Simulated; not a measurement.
# LiF (Fm-3m): As_F, q = −1, part 2 of 2

Aim: the structure, spin and electronic states of As_F in LiF (Fm-3m) with charge −1. The model is a cell of 54 host atoms with 1 F taken out and 1 As put in.

Plane-wave PAW DFT, PBEsol; relaxation and single points of a defect supercell at fixed charge in a uniform background.

So far: The structure; Relaxation, PBEsol.

## 3. Single point

Level of this step: plane-wave PAW DFT, PBEsol; single point of a charged defect supercell on the structure relaxed with PBEsol; PAW set soft_1.

Defect states can disperse in a cell of this size, so the energy is taken again at a 2×2×2 shifted mesh, on the relaxed structure. This run also reports how far each state near the gap is spread, and the spin density at the nuclei.

The sampling is now a 2×2×2 shifted mesh.

qm1_M1.point/input.yaml reads:

```yaml
crystal:
  checkpoint: "../qm1_M1.relax.run"
  host: checkpoint
total_charge: -1
basis:
  ecutwfc: 420
  xc_grid: 2
hamiltonian:
  xc: pbesol
  pseudopotentials: { kind: paw, paw: { folder: soft_1 }, xc_functional: pbe }
kpoints:
  mp_grid: { grid: [2, 2, 2], shift: [0.5, 0.5, 0.5] }
magnetization:
  spin_polarized: true
  initial_magnetization: 1
  spin_locking: { lock_magnetization: hard }
scf:
  occupations: { method: fermi_dirac, width: 0.01 }
  max_iter: 60
output:
  forces: true
  eigenvalues: true
  charged_corrections:
    epsilon: 2.09
    static_epsilon: 9.46
    defect_position: [0.5, 0.5, 0.5]
  eigenstates: { localisation: true }
  populations: true
  efg: {}
checkpoint:
  read: "../qm1_M1.relax.run"
  write: "../qm1_M1.point.run"
  compress: false
  write_wavefunctions: false
  write_every: 100000
```

Started as:

```bash
$ dft run input.yaml --threads 4 --pin off --max-ram 7536MiB --backend cpu --events-out ev --progress --plain --runs-dir out
```

Numbers of over 12 decimals in the logs are rounded to 6 here.

The log of the run:

```text
[...]
crystal.checkpoint: the structure is that of <dir>, a `relax` run, at its step 6: its result, under pbesol at a charge of -1 e; 54 atoms read, 0 with a starting moment; crystal.structure_sha256 for this input is
[...]
Crystal: 54 atoms, lattice volume = 434.138 Å³
Basis set: ecut = 420 eV, 8441 PW (Γ), exchange–correlation on 120×120×120 points (8 copies of the dense FFT grid, shifted against one another)
Bands: 194, of which v1, the nominal top of the filled ones, is band 140 counted from 1 (139 counted from 0)
Symmetry: 1 space group operations
[...]
k-points: 4 of 8 (time reversal used)
[...]
Stability of the state it starts from, as read at its close in the collinear treatment: not read negative (Ritz values of 1 − χ₀K, real part plus size of imaginary part, from 0.98 to 1.2, by its mixing steps under no symmetry); [...]
Starting moments: Σ|m| = 1 μB on 54 of 54 sites; this step starts from the density that it was given
[...]
iter 1 solved again at ethr=2.40e-6 eV; its pass at ethr=3.10e-3 eV (dr2=6.69e-3 eV) is discarded
[...]
SCF iter   8: F=-31174.444075 eV  HF=-31174.444075 eV  |F-HF|=1.55e-9  |Δ(HF+E_count)|=  6.77e-10  Δρ=6.85e-7 (↑4.28e-7 ↓6.85e-7)  dr2=2.98e-9  dr2_m=4.12e-10  M=1.000 μB ∫|m|=1.069 μB  ethr=1.00e-11  ⟨swp⟩=3.0  Hψ=3600  notcnv=0
SCF 1 converged in 8 iterations: F = -31174.444075 eV  dr2 = 2.98e-9
[...]
SCF converged after 8 iterations
[...]
Magnetization: 1.0000 μB (140.0000 up, 139.0000 down)
Absolute magnetization: 1.0679 μB (∫|ρ↑−ρ↓|, with the PAW one-centre terms)
[...]
Per-site moments (μB) at R_I (Å): [(7.998430304870764e-6, 0.804775), (0.000169841, 0.820327), (0.00035521, 0.782507), [... 51 left out ...]
Free energy (F): -31174.444075 eV
[...]
Internal energy: -31174.444074 eV  (E = F + TS)
E sigma→0 (E₀):  -31174.444074 eV
Entropy (-TS):   -0.000001 eV (-0.000 meV/atom)
Fermi energy:    7.106875 (↑ 8.760571, ↓ 7.106875) eV
[...]
--- Forces (eV/Å), atoms counted from 1 ---
  atom   1  Li    -0.00222242    -0.00300655    -0.00079037
  atom   2  F     -0.00695686     0.00695002     0.00501018
  [... 9 atoms left out ...]
  atom  12  F     -0.01866802     0.00966718    -0.01343897
  [... 15 atoms left out ...]
  atom  28  As    -0.00052201    -0.00507485     0.00292016
  atom  29  Li     0.01011113     0.02501940    -0.00760524
  [... 3 atoms left out ...]
  atom  33  Li    -0.00282677    -0.00584755     0.01418029
  [... 1 atom left out ...]
  atom  35  Li    -0.00232972     0.00231681    -0.00065986
  [... 4 atoms left out ...]
  atom  40  F      0.01273751     0.00980119    -0.01504157
  [... 3 atoms left out ...]
  atom  44  F      0.01426375    -0.01054389     0.00922450
  atom  45  Li     0.00356998    -0.00415615     0.00095826
  [... 1 atom left out ...]
  atom  47  Li     0.00024548     0.00713800    -0.02079447
  [... 3 atoms left out ...]
  atom  51  Li    -0.00508370    -0.01475894     0.00740798
  [... 3 atoms left out ...]
  max |Σ_I F_I| component: 8.26e-7 eV/Å
--- PAW observables at the nuclei: V_zz in 10²¹ V/m², potentials from the cell's mean, atoms counted from 1 ---
  [... 22 lines on atoms farther from the defect left out ...]
  atom  12  F  V_zz =    -2.065396   η = 0.3854   by run symmetry: allowed
            electrostatic potential = -735.385045 V   contact ρ = 3115.352606 e/Å³   contact ρ_s (e/Å³): all electrons +0.311278, valence +0.361369
  [... 30 lines on atoms farther from the defect left out ...]
  atom  28  As V_zz =   +52.271114   η = 0.0037   by run symmetry: allowed
[...]
atom  29  Li V_zz =    -0.248510   η = 0.1863   by run symmetry: allowed
[...]
atom  33  Li V_zz =    -0.251533   η = 0.2131   by run symmetry: allowed
[...]
atom  35  Li V_zz =    -0.235223   η = 0.1963   by run symmetry: allowed
[...]
atom  40  F  V_zz =    -2.100422   η = 0.3872   by run symmetry: allowed
[...]
atom  44  F  V_zz =    -2.062294   η = 0.3882   by run symmetry: allowed
[...]
atom  45  Li V_zz =    -0.237230   η = 0.1962   by run symmetry: allowed
[...]
atom  47  Li V_zz =    -0.251798   η = 0.2153   by run symmetry: allowed
[...]
atom  51  Li V_zz =    -0.249379   η = 0.2077   by run symmetry: allowed
[...]
--- Charged-cell corrections in eV (Makov–Payne, q = -1.000 e, ε = 2.090 of the electrons, 9.460 with the ions) ---
[...]
E_corr1          = +1.314032  (monopole, q²α_M/2εL)
  F Makov-Payne    = n/a  (the rows are of the electrons' constant alone; dft place-levels tells what screens the charge)
[...]
--- Band table (eV; the first three rows and the last of 8) ---
[...]
[... further k-points left out ...]
--- Löwdin populations: 54 sites ---
  site symbol       q [e]    m [muB]
     0     Li      2.2223     0.0001
     1      F      7.7218     0.0003
  [... 9 atoms left out ...]
    11      F      7.7177     0.0169
  [... 15 atoms left out ...]
    27     As     16.3077     0.8432
    28     Li      2.2579     0.0061
  [... 3 atoms left out ...]
    32     Li      2.2582     0.0054
  [... 1 atom left out ...]
    34     Li      2.2558     0.0080
  [... 4 atoms left out ...]
    39      F      7.7177     0.0166
  [... 3 atoms left out ...]
    43      F      7.7177     0.0166
    44     Li      2.2559     0.0079
  [... 1 atom left out ...]
    46     Li      2.2585     0.0055
  [... 3 atoms left out ...]
    50     Li      2.2579     0.0058
  [... 3 atoms left out ...]
  spilling = 0.006005 (of n_electrons = 279.000000)
```

Wall time 51 s (4 threads of Arm Neoverse V2, shared host); peak memory 2 GiB.

The column dr2 measures how far the density is from self-consistency, as an energy; F and HF (Harris–Foulkes) agree once it is small.

Under PBEsol at a 2×2×2 shifted mesh the largest force component on this structure is 0.04 eV/Å.

States next to the filling edge at the first k-point, on the run's own zero (eigenstates.tsv). The participation number counts the atoms that a state is spread over, of 54; bands count from 0.

```csv
spin,band,energy (eV),occupation,participation,largest share on,share
down,133,1.318,1.00,16.7,F54,0.09
down,134,1.356,1.00,11.8,F34,0.16
down,135,1.369,1.00,9.1,F46,0.20
down,136,1.385,1.00,9.3,F12,0.15
down,137,6.889,1.00,3.9,As28,0.49
down,138,7.001,1.00,3.8,As28,0.49
down,139,7.377,0.00,3.7,As28,0.50
down,140,10.784,0.00,49.4,F14,0.03
down,141,11.806,0.00,50.1,F18,0.03
down,142,11.860,0.00,44.8,Li33,0.04
down,143,12.100,0.00,40.3,Li35,0.05
up,134,1.336,1.00,10.7,F46,0.18
up,135,1.348,1.00,14.1,F12,0.11
up,136,1.360,1.00,13.1,F30,0.13
up,137,6.239,1.00,3.5,As28,0.51
up,138,6.637,1.00,3.8,As28,0.49
up,139,6.744,1.00,3.8,As28,0.49
up,140,10.777,0.00,49.5,F14,0.03
up,141,11.794,0.00,52.7,F2,0.02
up,142,11.825,0.00,46.7,Li27,0.03
up,143,12.027,0.00,39.5,Li33,0.04
up,144,12.053,0.00,39.0,Li45,0.05
```

Under PBEsol at the first k-point of a 2×2×2 shifted mesh, the highest filled state is spin down, spread over 4 of 54 atoms, and the lowest empty one, 0.38 eV above it, is spin down, spread over 4 of 54 atoms.

Valence electrons by atom (Löwdin), nearest atoms first, with the excess over far atoms of the same element, which can also hold differences between inequivalent host sites (the log counts sites from 0):

```csv
atom,distance from the centre (Å),electrons,excess
As28,0.02,16.308,-
Li33,2.23,2.258,0.035
Li29,2.23,2.258,0.035
Li45,2.23,2.256,0.033
Li51,2.24,2.258,0.035
Li47,2.25,2.259,0.035
Li35,2.25,2.256,0.033
F40,2.95,7.718,-0.003
```

The largest moments in the atoms' spheres: As28 0.28, F12 0.02, F44 0.02, F40 0.02, F16 0.02, F46 0.02 μB.

Contact couplings A = (2/3) μ0 ge μB gN μN ρs / (2S h), for each element's most abundant magnetic isotope:

```
atom  isotope  distance from the centre (Å)  contact spin density (e/Å³)  A (MHz)
 F12      19F                          2.95                        0.311    194.1
 F44      19F                          2.95                        0.306    191.1
 F40      19F                          2.95                        0.305    190.0
 F16      19F                          2.95                        0.295    183.9
 F46      19F                          2.97                        0.272    169.8
 F10      19F                          2.95                        0.268    167.3
As28     75As                          0.02                       -0.758    -86.3
 F22      19F                          2.99                      -0.0378    -23.6
 F30      19F                          3.01                      -0.0376    -23.4
 F34      19F                          3.01                      -0.0375    -23.4
```

From the caveats of place-levels on the PBEsol run of this state at a 2×2×2 shifted mesh, each cut to its opening words:

- charge −1 (1 μB): its alignment with the host at atomic sites is doubtful: the cell is too small to show whether the defect's potential has decayed: take a larger one

## 4. Summary of results

```json
{
  "charge": "−1",
  "total moment": "1.00 μB, locked in the input",
  "energy gained in the first finished relaxation of this state as set up": "3.16 eV, from the randomly displaced start",
  "largest displacement from the ideal sites": "0.27 Å",
  "neighbours of As28": "Li 2.23, Li 2.23, Li 2.24, Li 2.24, Li 2.24, Li 2.24 Å",
  "correction by place-levels, image charge and alignment (PBEsol)": "-0.15 eV",
  "move of As28 off its site": "0.01 Å",
  "highest filled state at the first k-point": "spin down, spread over 4 of 54 atoms",
  "lowest empty state at the first k-point": "0.38 eV above it, spin down, spread over 4 of 54 atoms",
  "largest contact hyperfine coupling": "194 MHz (19F, F12)"
}
```

At charge −1 the cell relaxes by 3.16 eV from its start (a figure that depends in part on that start) in its first finished relaxation; after the last one (PBEsol) atoms stand up to 0.27 Å from the ideal sites; at the first k-point the highest filled state is spread over 4 of 54 atoms and the lowest empty one lies 0.38 eV above it. place-levels (PBEsol) holds charge −1 at 1 μB, and puts (0/−1) at 5.60 eV and (−1/−2) at 6.54 eV above the valence top, with a gap of 9.06 eV. The energy fell by 3.156 eV from the randomly displaced start; against the sites as typed, Li47 ends farthest off, by 0.27 Å, once the mean shift is taken out. Against a neutral run at the same places, place-levels reads the difference in charge as narrow (0.99 Å where it is widest against the cell, wide from 1.20 Å); the carrier so read can be that of either run. Limits: the images are only 8.5 Å apart; PBEsol makes the gap too small and tends to spread out bound carriers.

[Logs are printed without paths, hosts, clocks, repeated set-up lines and the standing remarks that a program may print on its own settings, such as how far it seeks lower states.]

[Hosts, paths, dates, database ids (printed as entryN), source tags and the programs' standing remarks are cut or masked in the printed files.]

[A defect's name tells the site on which it was built; relaxed atoms can leave that site.]

[For some hosts the program warned that the k-mesh of the response run may be too coarse for force constants and the static dielectric constant; such warnings are not shown here.]
